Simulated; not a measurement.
# Trilayer T-CdI2: surface electronic structure, part 4 of 4

Aim: the bands that angle-resolved photoemission would see on trilayer T-CdI2, and the vacuum level. Spin–orbit coupling is left out of the bands unless a step names it.

DFT, PBEsol, plane-wave PAW, default files, scalar-relativistic.

So far, gap on the path (eV): step 3 (bands by layer) 2.33; step 4 (band structure, field along the normal (V/Å) 0.05) 2.31; step 5 (band structure, field along the normal (V/Å) 0.1) 2.25; step 6 (band structure, field along the normal (V/Å) 0.2) 2.07.

### 7. Field of 0.3 V/Å (continued)

The electronic bands at the labelled points (eV, zero at the valence-band maximum; v1 is the highest filled band, c1 the lowest empty one):

```tsv
point	v4	v3	v2	v1	c1	c2	c3	c4
K	-0.91	-0.86	-0.38	-0.32	2.33	2.85	3.40	5.28
halfway	-0.73	-0.58	-0.40	-0.11	2.74	3.05	3.42	4.92
Γ	-0.30	-0.30	0.00	0.00	2.16	2.77	3.34	3.71
halfway	-0.66	-0.43	-0.20	-0.04	2.50	2.93	3.38	4.44
M	-0.79	-0.56	-0.42	-0.15	1.86	2.25	2.58	4.34
halfway	-0.87	-0.78	-0.43	-0.29	2.29	2.65	3.00	5.01
K	-0.91	-0.86	-0.38	-0.32	2.33	2.85	3.40	5.28
```

Side by side:

```tsv
quantity	this run	base run	difference
gap on the path (eV)	1.8534	2.3280	-0.475
gap on the k-mesh (eV)	1.8632	2.3913	-0.528
```

One result that differs is the gap on the k-mesh, 1.86 eV against 2.39 eV.

### 8. Field of 0.4 V/Å

A field of 0.4 V/Å is put across the sheets, as a gate would, with the atoms held; the dipole correction keeps the images out.

Contents of input.yaml:

```yaml
crystal:
  lattice:
    - [4.2440000002, 0.0, 0.0]
    - [-2.1220000001, 3.6754118138, 0.0]
    - [0.0, 0.0, 32.1365256]
  atoms:
    - { symbol: I, position: [0.3333333333, 0.6666666667, 0.752655919] }
    - { symbol: Cd, position: [0.0, 0.0, 0.7003761503] }
    - { symbol: I, position: [0.6666666667, 0.3333333333, 0.6483611291] }
    - { symbol: I, position: [0.3333333333, 0.6666666667, 0.5519090857] }
    - { symbol: Cd, position: [0.0, 0.0, 0.5] }
    - { symbol: I, position: [0.6666666667, 0.3333333333, 0.4480909143] }
    - { symbol: I, position: [0.3333333333, 0.6666666667, 0.3516388709] }
    - { symbol: Cd, position: [0.0, 0.0, 0.2996238497] }
    - { symbol: I, position: [0.6666666667, 0.3333333333, 0.247344081] }
kpoints:
  mp_grid: { grid: [6, 6, 1] }
  band_path:
    path:
      - [0.3333333333333, 0.3333333333333, 0.0]
      - [0.0, 0.0, 0.0]
      - [0.5, 0.0, 0.0]
      - [0.3333333333333, 0.3333333333333, 0.0]
    npoints: 16
scf:
  occupations: { method: fermi_dirac, width: 0.02 }
  n_extra_bands: 17
hamiltonian:
  xc: pbesol
  pseudopotentials: { kind: paw }
output:
  forces: true
  write_potential: true
  volumetric_format: []
  fatbands: true
efield:
  axis: 3
  dipole_correction: true
  amplitude: 0.4
```

Command:

```bash
$ dft run input.yaml --threads 4 --pin off --max-ram 11264MiB --backend cpu --events-out ev --progress --plain --runs-dir out
```

Numbers of over 12 decimals in the logs are rounded to 6 here.

Output:

```text
[...]
Crystal: 9 atoms, lattice volume = 501.280 Å³
Basis set: ecut = 420 eV, 9737 PW (Γ), exchange–correlation on 60×60×432 points (8 copies of the dense FFT grid, shifted against one another)
Bands: 98, of which v1, the nominal top of the filled ones, is band 81 counted from 1 (80 counted from 0)
Symmetry: 6 space group operations
k-points: 7 of 36 (time reversal used)
[...]
SCF iter   9: F=-69150.993864 eV  HF=-69150.993864 eV  |F-HF|=5.18e-8  |Δ(HF+E_count)|=   1.23e-7  Δρ=3.11e-6  dr2=7.07e-8  ethr=6.17e-11  p=0.552 e·Å  D=1.99e-1 V/Å  ΔV_dip=-6.40 eV  dr2_dipole=6.43e-10  V_vac-E_F(+/−)=7.41/2.50 eV  ⟨swp⟩=20.1  Hψ=6437  notcnv=0
SCF 1 converged in 9 iterations: F = -69150.993864 eV  dr2 = 7.07e-8
[...]
SCF converged after 9 iterations
Free energy (F): -69150.993864 eV
[...]
Internal energy: -69150.993864 eV  (E = F + TS)
E sigma→0 (E₀):  -69150.993864 eV
Fermi energy:    2.879132 eV
Dipole field:    D = 0.199273 V/Å  (p = 0.552036 e·Å, saw-weighted, corrected)
Work function:   not extracted (applied field tilts the vacuum); planar V_es + V_field profile in the machine report
[...]
--- Forces (eV/Å), atoms counted from 1 ---
  atom   1  I      0.00000000     0.00000000     0.00546957
  atom   2  Cd     0.00000000     0.00000000     0.18685608
  atom   3  I      0.00000000    -0.00000000    -0.03966907
  atom   4  I      0.00000000     0.00000000    -0.06493794
  atom   5  Cd     0.00000000     0.00000000     0.13390899
  atom   6  I      0.00000000    -0.00000000    -0.06875567
  atom   7  I     -0.00000000     0.00000000    -0.09419073
  atom   8  Cd     0.00000000     0.00000000     0.09209200
  atom   9  I     -0.00000000    -0.00000000    -0.15077698
  max |Σ_I F_I| component: 3.77e-6 eV/Å
--- Band table (eV; the first three rows and the last of 7) ---
  k-point 0: bands = [... 77 lower, 1.7142, 1.7142, 2.0540, 2.0540, 4.0120, 4.7156, 5.3315, 5.5438, ... 13 higher]
  k-point 1: bands = [... 77 lower, 1.3618, 1.5705, 1.8264, 2.0452, 4.5603, 5.0379, 5.5184, 6.1152, ... 13 higher]
  k-point 2: bands = [... 77 lower, 1.2519, 1.4400, 1.7172, 1.9438, 4.0033, 4.5280, 5.0391, 6.2740, ... 13 higher]
  k-point 6: bands = [... 77 lower, 1.0129, 1.0811, 1.6210, 1.7048, 4.1897, 4.7856, 5.4099, 7.1186, ... 13 higher]
```

It took 4 min on 4 threads of Arm Neoverse N1, shared host; peak memory 2 GiB.

This step gave:

- free energy: -69150.9939 eV
- Fermi energy: 2.879 eV
- gap on the k-mesh: 1.637 eV
- gap on the path: 1.631 eV
- least direct gap on the path: 1.806 eV
- valence top on path: 0.0062 eV
- dipole of the cell along the normal: 0.552 e*A

Electronic bands along the path, in eV, zero at the valence-band maximum; v1 is the highest filled band, c1 the lowest empty one:

```tsv
point	v4	v3	v2	v1	c1	c2	c3	c4
K	-1.04	-0.97	-0.43	-0.35	2.14	2.73	3.36	5.07
halfway	-0.76	-0.68	-0.46	-0.14	2.51	2.93	3.41	4.55
Γ	-0.34	-0.34	0.00	0.00	1.96	2.66	3.28	3.49
halfway	-0.77	-0.55	-0.26	-0.06	2.29	2.81	3.35	4.16
M	-0.91	-0.68	-0.43	-0.17	1.64	2.13	2.56	4.11
halfway	-0.98	-0.89	-0.47	-0.32	2.06	2.53	2.99	4.80
K	-1.04	-0.97	-0.43	-0.35	2.14	2.73	3.36	5.07
```

The two runs compared:

```tsv
quantity	this run	base run	difference
gap on the path (eV)	1.6307	2.3280	-0.697
gap on the k-mesh (eV)	1.6368	2.3913	-0.755
```

The two runs differ clearly in the gap on the k-mesh: 1.64 eV against 2.39 eV.

### 9. What came out

```json
{
 "ionisation potential": "6.21 eV",
 "electron affinity (Kohn–Sham)": "3.89 eV",
 "Cd 4d centre of the filled part above −10 eV, from the plotted curve, middle": "-7.31 eV"
}
```

The valence top of trilayer T-CdI2 lies 6.21 eV below the vacuum and the lowest empty level 3.89 eV. The gap on the path is indirect, from a point between K and Γ to a point between Γ and M. At 21.2 eV the valence spectrum has its highest listed peaks within 10.1 eV at 0.5 eV (I 5p), 3.7 eV (I 5p) and 7.4 eV (Cd 4d). At 1486.7 eV the valence spectrum has its highest listed peak within 13 eV at 7.4 eV (Cd 4d). The shell named is the one with most of the intensity, cross sections included, not always the one with most states there. In the main run, from 1486.7 eV towards hard X-rays the I 5s share grows by 22 points, as its cross section falls more slowly with photon energy than those of the shells it gains on. With a field of 0.4 V/Å along the normal, the gap on the path moves from 2.33 to 1.63 eV. The in-plane lattice is the parent's, not this functional's own, and band edges are sensitive to such strain. Where the k-mesh misses a band edge that the path finds, ionisation potential and affinity are moved to the path's edges (step: bands). Semilocal functionals put filled localised shells such as Cd 4d too near the top of the filled states. Spin–orbit coupling is left out, which matters for the heavy atoms here. The affinity uses the Kohn–Sham gap, which is too small, so the true affinity is lower and the true ionisation potential usually higher.

[Logs are printed without paths, hosts, clocks, repeated set-up lines and the standing remarks that a program may print on its own settings, such as how far it seeks lower states.]

[Hosts, paths, dates, database ids (printed as entryN), source tags and the programs' standing remarks are cut or masked in the printed files.]

[Maps of the electrostatic potential energy from the program leave out the sawtooth potential of an applied field or a dipole correction, so their vacuum need not be flat; work functions include it.]
